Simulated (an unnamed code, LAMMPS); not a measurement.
## Glassy 68SiO2-15Al2O3-10K2O-8MnO (mol %) (129 atoms): cheaper and dearer calculations compared

Aim: see how far forces, energy, pressure and gap of glassy 68SiO2-15Al2O3-10K2O-8MnO (mol %) (129 atoms) move when the settings change, and what each change costs. A setting counts as converged where the r.m.s. difference of forces stays under 1 % of the r.m.s. force.

Main program and level: unnamed code; Kohn-Sham DFT, PBE, PAW (set soft_2), plane waves.

This is a report of a sequence of runs, with most program output left out.

### Step 1. Set-up

The cell holds 129 atoms: 27 Si, 12 Al, 8 K, 3 Mn and 79 O. Cell: a = 12.085 Å, b = 12.085 Å, c = 12.085 Å, α = 90.0°, β = 90.0°, γ = 90.0°. 129 atoms (27 Si, 12 Al, 8 K, 3 Mn, 79 O) placed at random at 2.54 g/cm³, melted at 4000 K for 10 ps at fixed volume with the Morse and Coulomb pair potential with partial charges (Pedone, Malavasi, Menziani, Cormack and Segre, J. Phys. Chem. B 110, 11780 (2006)). Quenched from 4000 K to 300 K at 50 K/ps and fixed volume, held 10 ps at zero pressure.

Before any run, some limits are plain. The quench rate of 50 K/ps is many orders above laboratory rates, so the cell is likely richer in defects and strain than a real sample. The network of bonds at the start is that of the classical potential that made the cell, and needn't be the one that DFT or experiment would give. Without a Hubbard term or exact exchange, open shells on Mn are likely too delocalised. Only the Γ point is sampled, in a cell whose shortest periodic width is 12 Å.

### Step 2. How the cell was made

A classical potential makes the cell.

This step: classical MD, Morse and Coulomb pair potential with partial charges (Pedone, Malavasi, Menziani, Cormack and Segre, J. Phys. Chem. B 110, 11780 (2006)) (LAMMPS 22 Jul 2025 - Update 4).

Contents of in.lmp:

```
# melt-quench of Si27Al12K8Mn3O79
units metal
atom_style charge
boundary p p p
region box block 0 12.2751 0 12.2751 0 12.2751
create_box 5 box
mass 1 28.0850   # Si
mass 2 26.9815   # Al
mass 3 39.0983   # K
mass 4 54.9380   # Mn
mass 5 15.9990   # O
create_atoms 1 random 27 254124 NULL overlap 1.5 maxtry 2000
create_atoms 2 random 12 254131 NULL overlap 1.5 maxtry 2000
create_atoms 3 random 8 254138 NULL overlap 1.5 maxtry 2000
create_atoms 4 random 3 254145 NULL overlap 1.5 maxtry 2000
create_atoms 5 random 79 254152 NULL overlap 1.5 maxtry 2000
pair_style hybrid/overlay pedone 5.5 coul/long 8.0
pair_coeff * * coul/long
pair_coeff 1 5 pedone 0.340554 2.006700 2.100000 1   # Si-O
pair_coeff 2 5 pedone 0.361581 1.900442 2.164818 0.9   # Al-O
pair_coeff 3 5 pedone 0.011612 2.062605 3.305308 5   # K-O
pair_coeff 4 5 pedone 0.029658 1.997543 2.852075 3   # Mn-O
pair_coeff 5 5 pedone 0.042395 1.379316 3.618701 22   # O-O
set type 1 charge 2.4
set type 2 charge 1.8
set type 3 charge 0.6
set type 4 charge 1.2
set type 5 charge -1.2
kspace_style pppm 1.0e-4
neigh_modify delay 0 every 1 check yes
thermo_style custom step time temp pe press density
thermo_modify norm yes
timestep 0.002
thermo 100
# [... 15 lines left out ...]
fix md all nvt temp 4000 300 0.2
run 37000 post no
unfix md
thermo 1666
fix md all npt temp 300 300 0.2 iso 0 0 2
run 5000 post no
unfix md
write_dump all custom glass.dump id type xs ys zs modify sort id
```

Started as:

```
$ lmp -in in.lmp -log none -nocite
```

### Step 3. Plane-wave single point

The first run fixes the reference, at a cutoff of 420 eV.

Contents of input.yaml:

```yaml
crystal:
  lattice:
    - [12.08483, 0.0, 0.0]
    - [0.0, 12.08483, 0.0]
    - [0.0, 0.0, 12.08483]
  atoms:
    - { symbol: Si, position: [0.75956, 0.51936, 0.03643] }
    - { symbol: Si, position: [0.94442, 0.08548, 0.58992] }
    - { symbol: Si, position: [0.98318, 0.13654, 0.84613] }
    - { symbol: Si, position: [0.77853, 0.94009, 0.48199] }
    - { symbol: Si, position: [0.79947, 0.26541, 0.97681] }
    - { symbol: Si, position: [0.54558, 0.70549, 0.73954] }
    - { symbol: Si, position: [0.75555, 0.45875, 0.39266] }
    - { symbol: Si, position: [0.25874, 0.8838, 0.77208] }
    - { symbol: Si, position: [0.28575, 0.18488, 0.6246] }
    - { symbol: Si, position: [0.05726, 0.65393, 0.28164] }
    - { symbol: Si, position: [0.34111, 0.48028, 0.40828] }
    - { symbol: Si, position: [0.39867, 0.01614, 0.95059] }
    - { symbol: Si, position: [0.60427, 0.26449, 0.30808] }
    - { symbol: Si, position: [0.45275, 0.13459, 0.46597] }
    - { symbol: Si, position: [0.96931, 0.19981, 0.18195] }
    - { symbol: Si, position: [0.78995, 0.62327, 0.71283] }
    - { symbol: Si, position: [0.33646, 0.45325, 0.8645] }
    - { symbol: Si, position: [0.2089, 0.67549, 0.93037] }
    - { symbol: Si, position: [0.71152, 0.39281, 0.64183] }
    - { symbol: Si, position: [0.2412, 0.86896, 0.08985] }
    - { symbol: Si, position: [0.00254, 0.41706, 0.32058] }
    - { symbol: Si, position: [0.09629, 0.25864, 0.4844] }
    - { symbol: Si, position: [0.46122, 0.47808, 0.63799] }
    - { symbol: Si, position: [0.26305, 0.80159, 0.31076] }
    - { symbol: Si, position: [0.44292, 0.63479, 0.22048] }
    - { symbol: Si, position: [0.77523, 0.07417, 0.2461] }
    - { symbol: Si, position: [0.71243, 0.63648, 0.23339] }
    - { symbol: Al, position: [0.03468, 0.87978, 0.67229] }
    - { symbol: Al, position: [0.51382, 0.58161, 0.96811] }
    - { symbol: Al, position: [0.67181, 0.05211, 0.9862] }
    - { symbol: Al, position: [0.9001, 0.79214, 0.12973] }
    - { symbol: Al, position: [0.24601, 0.20848, 0.88344] }
    [... 91 atom lines left out ...]
    - { symbol: O, position: [0.26331, 0.56913, 0.46645] }
    - { symbol: O, position: [0.8352, 0.6547, 0.59495] }
    - { symbol: O, position: [0.0605, 0.3749, 0.43289] }
    - { symbol: O, position: [0.23011, 0.89338, 0.21345] }
    - { symbol: O, position: [0.70381, 0.18324, 0.2702] }
    - { symbol: O, position: [0.24847, 0.06167, 0.58365] }
magnetization:
  spin_polarized: true
kpoints:
  mp_grid: { grid: [1, 1, 1] }
hamiltonian:
  xc: pbe
scf:
  occupations: { method: fermi_dirac, width: 0.05 }
output:
  forces: true
  stress: true
  populations: true
  dos:
    method: { smearing: { sigma: 0.1 } }
    de: 0.1
    projected: { site_lists: { Al: [Al], K: [K], Mn: [Mn], O: [O], Si: [Si] } }
  eigenvalues: true
  write_density: true
  write_potential: true
  volumetric_format: npy
  elf: true
```

Started as:

```
$ dft run input.yaml --threads 4 --pin off --max-ram 8192MiB --backend cpu --events-out ev --progress --plain --runs-dir out
```

Wall time 8.8 min (4 threads of Arm Neoverse N1, shared host); peak memory 4.4 GiB.

The program notes that the stability of the SCF solution was not settled.

Read from the output:

```
free energy                                      : -92575.4512 eV
free energy per atom                             : -717.6392 eV/atom
SCF cycles                                       : 21
pressure                                         : 7.356 GPa
r.m.s. force component                           : 1.455 eV/Å
longest force                                    : 5.847 eV/Å
Fermi energy                                     : 5.648 eV
gap (highest filled to lowest empty level) : 1.784 eV
total moment                                     : -15 μB
absolute moment                                  : 15.08 μB
spilling of the projection                       : 0.0108
```

The r.m.s. force component of 1.5 eV/Å and the pressure of 7.4 GPa set the scale for the differences below.

### Step 4. RPW86 exchange with PBE correlation+rVV10

The model changes to rPW86 exchange with PBE correlation+rVV10: the semilocal functional is swapped along with the treatment of dispersion, so the differences belong to both.

This step: Kohn-Sham DFT, rPW86 exchange with PBE correlation+rVV10, PAW (set soft_2), plane waves (unnamed code).

input.yaml, the sections that differ from step 3:

```yaml
hamiltonian:
  xc: { exchange: rpw86, correlation: pbe }
  dispersion: rvv10
output:
  forces: true
  stress: true
  populations: true
  dos:
    method: { smearing: { sigma: 0.15 } }
    de: 0.1
    projected: { site_lists: { Al: [Al], K: [K], Mn: [Mn], O: [O], Si: [Si] } }
  eigenvalues: true
# crystal, magnetization, kpoints, scf: as in step 3
```

Elapsed: 15 min, on 4 threads; peak memory 5 GiB.

Keys that differ from the reference: hamiltonian.dispersion = "rvv10", hamiltonian.xc removed, hamiltonian.xc.correlation = "pbe" and hamiltonian.xc.exchange = "rpw86".

Forces differ from the reference by 52 meV/Å r.m.s., 3.6 % of their size; the pressure by -0.59 GPa and the gap by -0.17 eV. It took 15 min and 21 cycles; the reference's time can't be set against it, since the two runs asked for unlike analyses.

### Step 5. Cutoff 250 eV

The basis is cut, and this run measures the price in accuracy. It goes from 420 to 250 eV.

This step: Kohn-Sham DFT, PBE, PAW (set soft_2), plane waves (unnamed code).

input.yaml, the sections that differ from step 4:

```yaml
hamiltonian:
  xc: pbe
output:
  forces: true
  stress: true
  populations: true
  dos:
    method: { smearing: { sigma: 0.08 } }
    de: 0.1
    projected: { site_lists: { Al: [Al], K: [K], Mn: [Mn], O: [O], Si: [Si] } }
  eigenvalues: true
basis:
  ecutwfc: "250 eV"
# crystal, magnetization, kpoints, scf: as in step 4
```

Elapsed: 7.1 min, on 4 threads; peak memory 2.3 GiB; 9.4 min of CPU time.

The program notes that the cutoff lies under the one recommended for these potentials.

Forces differ from the reference by 136 meV/Å r.m.s., 9.3 % of their size, far over a tolerance of 1 %; the energy by +1215 meV/atom, the pressure by +2.2 GPa and the gap by +0.020 eV. The setting is coarser than the default on purpose.

### Step 6. Cutoff 300 eV

The basis is cut, and this run measures the price in accuracy. It goes from 420 to 300 eV.

input.yaml, as its differences from that of step 5:

```diff
@@ -20,3 +20,3 @@
   dos:
-    method: { smearing: { sigma: 0.08 } }
+    method: { smearing: { sigma: 0.1 } }
     de: 0.1
@@ -25,2 +25,2 @@
 basis:
-  ecutwfc: "250 eV"
+  ecutwfc: "300 eV"
```

Elapsed: 7.2 min, on 4 threads; peak memory 2.9 GiB.

Forces differ from the reference by 27 meV/Å r.m.s., 1.9 % of their size, over a tolerance of 1 %; the energy by +284 meV/atom, the pressure by +0.079 GPa and the gap by +0.0055 eV. The setting is coarser than the default on purpose.

### Step 7. Functional PBEsol

PBEsol restores the gradient expansion of exchange for slowly varying densities and usually gives shorter bonds in solids than PBE.

This step: Kohn-Sham DFT, PBEsol, PAW (set soft_2), plane waves (unnamed code).

input.yaml, as its differences from that of step 6:

```diff
@@ -12,3 +12,3 @@
 hamiltonian:
-  xc: pbe
+  xc: pbesol
 scf:
@@ -20,3 +20,3 @@
   dos:
-    method: { smearing: { sigma: 0.1 } }
+    method: { smearing: { sigma: 0.15 } }
     de: 0.1
@@ -24,3 +24 @@
   eigenvalues: true
-basis:
-  ecutwfc: "300 eV"
```

It took 6.1 min on 4 threads; peak memory 4.5 GiB.

Forces differ from the reference by 53 meV/Å r.m.s., 3.7 % of their size; the pressure by -2.8 GPa and the gap by +0.012 eV.

### Step 8. All settings compared

Each row is set against the plane-wave reference (Kohn-Sham DFT, PBE, PAW (set soft_2), plane waves; r.m.s. force component 1.46 eV/Å). Energies are set beside the reference only for runs with its functional, potentials and electron count. The program adds a Pulay correction for the finite basis to its stress, so pressure follows the cutoff otherwise than in a code without one. Times are for 4 threads of Arm Neoverse N1, shared host. The reference's time includes ELF and grids, which some other runs skip.

```
                                      run  Δ force, r.m.s. (meV/Å)  share of r.m.s. force (%)  Δ energy (meV/atom)  Δ pressure (GPa)  Δ gap (eV)  cycles     time  host memory (GiB)  moment (μB)
                                reference                        -                          -                    -                 -           -      21  8.8 min                4.4        -15.0
rPW86 exchange with PBE correlation+rVV10                     52.2                       3.58                    -            -0.594      -0.174      21   15 min                5.0        -15.0
                            cutoff 250 eV                      136                       9.34                 1215              2.16      0.0201      20  7.1 min                2.3        -15.0
                            cutoff 300 eV                     27.1                       1.87                  284            0.0792      0.0055      21  7.2 min                2.9        -15.0
                        functional PBEsol                     53.5                       3.68                    -             -2.85      0.0117      21  6.1 min                4.5        -15.0
```

### Step 9. What the reference run shows

With the settings judged, the reference run is read for its physics.

Length of the force by element:

```
element  coordination  atoms  mean length of the force (eV/Å)  spread  least   most
     Al           all     12                             1.88    1.14  0.342   5.22
      K           all      8                            0.466   0.192  0.186  0.854
     Mn           all      3                             1.61   0.836  0.705   2.72
      O           all     79                             2.12    1.06  0.577   5.85
     Si           all     27                             3.11    1.25   1.21   5.45
```

Löwdin charges by element (they lack the spilled electrons, 0.062 e an atom on average):

```
element  coordination  atoms  mean charge (e)  spread   least    most
     Al           all     12             1.33  0.0283    1.28    1.37
      K           all      8            0.899  0.0189   0.873   0.933
     Mn           all      3             1.30  0.0181    1.28    1.33
      O           all     79           -0.841  0.0437  -0.981  -0.769
     Si           all     27             1.75  0.0182    1.72    1.80
```

Magnetic moments by element:

```
element  coordination  atoms  mean moment (μB)  spread    least    most
     Al           all     12           -4.0e-4  5.0e-4  -0.0016       0
      K           all      8           -0.0016  0.0028  -0.0088       0
     Mn           all      3             -3.95  0.0439    -4.00   -3.90
      O           all     79           -0.0072  0.0177  -0.0981       0
     Si           all     27           -3.0e-4  6.0e-4  -0.0023  1.0e-4
```

Density of states as counts of states in windows of 1 eV (from the Fermi level), total and the larger projections:

```
from (eV)  to (eV)  total up  total down   O p  Si p  Mn d
      -14      -13       7.9         7.8   0.2   0.1   0.0
      -13      -12       2.1         2.1   0.3   0.0   0.0
      -12      -11       4.9         4.9   6.5   0.4   0.0
      -11      -10       7.6         7.6  10.5   0.9   0.0
      -10       -9      10.2        10.2  14.8   1.9   0.0
       -9       -8      15.2        15.3  23.2   4.2   0.0
       -8       -7      21.1        21.2  32.9   5.6   0.1
       -7       -6      24.5        25.9  40.5   4.1   0.5
       -6       -5      36.0        35.6  62.0   3.2   0.8
       -5       -4      42.3        43.5  77.7   2.0   1.5
       -4       -3      39.2        43.1  72.9   1.4   4.9
       -3       -2      30.0        33.0  55.5   0.6   4.9
       -2       -1       6.0        10.3  13.0   0.1   2.6
       -1        0       0.0         1.2   0.6   0.0   0.5
        0        1       1.8         0.0   0.1   0.0   1.6
        1        2      11.2         1.1   0.7   0.1   9.3
        2        3       4.1         2.9   0.7   0.2   2.2
        3        4       6.2         5.4   1.0   1.2   0.3
        4        5      13.5        14.3   2.1   4.4   0.1
```

Between -26 and -14 eV lie 186 more states.

The stored curve holds about 695 of the 735 electrons; the rest, give or take the few that broadening carries across the Fermi level, lie in deeper levels below its range.

The levels nearest the highest filled one (over half full), pooled over k-points and spins:

```
level less the highest filled one (eV)  occupation
                                -0.645           1
                                -0.570           1
                                -0.430           1
                                -0.362           1
                               -0.0864           1
                                     0           1
                                  1.78           0
                                  1.89           0
                                  2.04           0
                                  2.13           0
                                  2.18           0
                                  2.32           0
```

(Part 1 of 2 ends here.)

[Logs are printed without paths, hosts, clocks, repeated set-up lines and the standing remarks that a program may print on its own settings, such as how far it seeks lower states.]

[Hosts, paths, dates, database ids (printed as entryN), source tags and the programs' standing remarks are cut or masked in the printed files.]
